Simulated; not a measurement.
Consider HgTe (Coloradoite, F-43m), space group F-43m.

```
Hg Te
1.0
     0.00000    3.25469    3.25469
     3.25469    0.00000    3.25469
     3.25469    3.25469    0.00000
Hg Te
1 1
Direct
  0.00000 0.00000 0.00000
  0.25000 0.25000 0.25000
```

Computed with an electronic-structure code: DFT PBEsol, scalar-relativistic, plane waves, PAW. Settings: cutoff 420 eV, 14×14×14 k-mesh, Methfessel-Paxton occupations, smearing width 0.2 eV. Where the functional closes the gap at Γ, the partly filled states at that one point of a Γ-centred mesh soften the zone-centre modes by up to a few per cent. With no gap, or one that is small against the smearing, the frequencies hang on the k mesh and the smearing, most of all near Kohn anomalies. A semilocal functional can close a gap that the real compound would have, so the metallic treatment may be an artefact of the level. Spin-orbit coupling is left out, which can matter for the heavy elements here.

Patterns of degenerate modes are one choice out of their space.

The database entry behind the starting cell differs from later determinations by our own check (about 0.5 % short), so it need not match the best structure at ambient conditions.

Q: Predict the vibrational modes at Γ.

2 atoms give 6 modes, of which three are translations at zero and 3 are optical. In the optical mode the centre of mass rests, so Te takes the share M(Hg)/(M(Te) + M(Hg)) = 61 % of the kinetic energy. The highest mode in this list at Γ, 108.9 cm⁻¹, has its largest share on Te (61 % of the kinetic energy).

Modes at Γ, with each element's share of the kinetic energy:

| mode | frequency (cm⁻¹) | symmetry | Hg % | Te % |
| --- | --- | --- | --- | --- |
| 1 | 0.0 | acoustic | 61 | 39 |
| 2 | 0.0 | acoustic | 61 | 39 |
| 3 | 0.0 | acoustic | 61 | 39 |
| 4 | 108.9 | T2 | 39 | 61 |
| 5 | 108.9 | T2 | 39 | 61 |
| 6 | 108.9 | T2 | 39 | 61 |

Displacements in mode 6 (108.9 cm⁻¹), the largest set to 1:
```
Hg1  0.00 -0.64  0.00
Te2  0.00  1.00  0.00
```

Measured cost: 35 s on 4 threads of Arm Neoverse V1, shared host (DFPT phonons, PBEsol, HgTe, 2 atoms, k-mesh 14×14×14, cutoff 420 eV).

[Logs are printed without paths, hosts, clocks, repeated set-up lines and the standing remarks that a program may print on its own settings, such as how far it seeks lower states.]

[Hosts, paths, dates, database ids (printed as entryN), source tags and the programs' standing remarks are cut or masked in the printed files.]
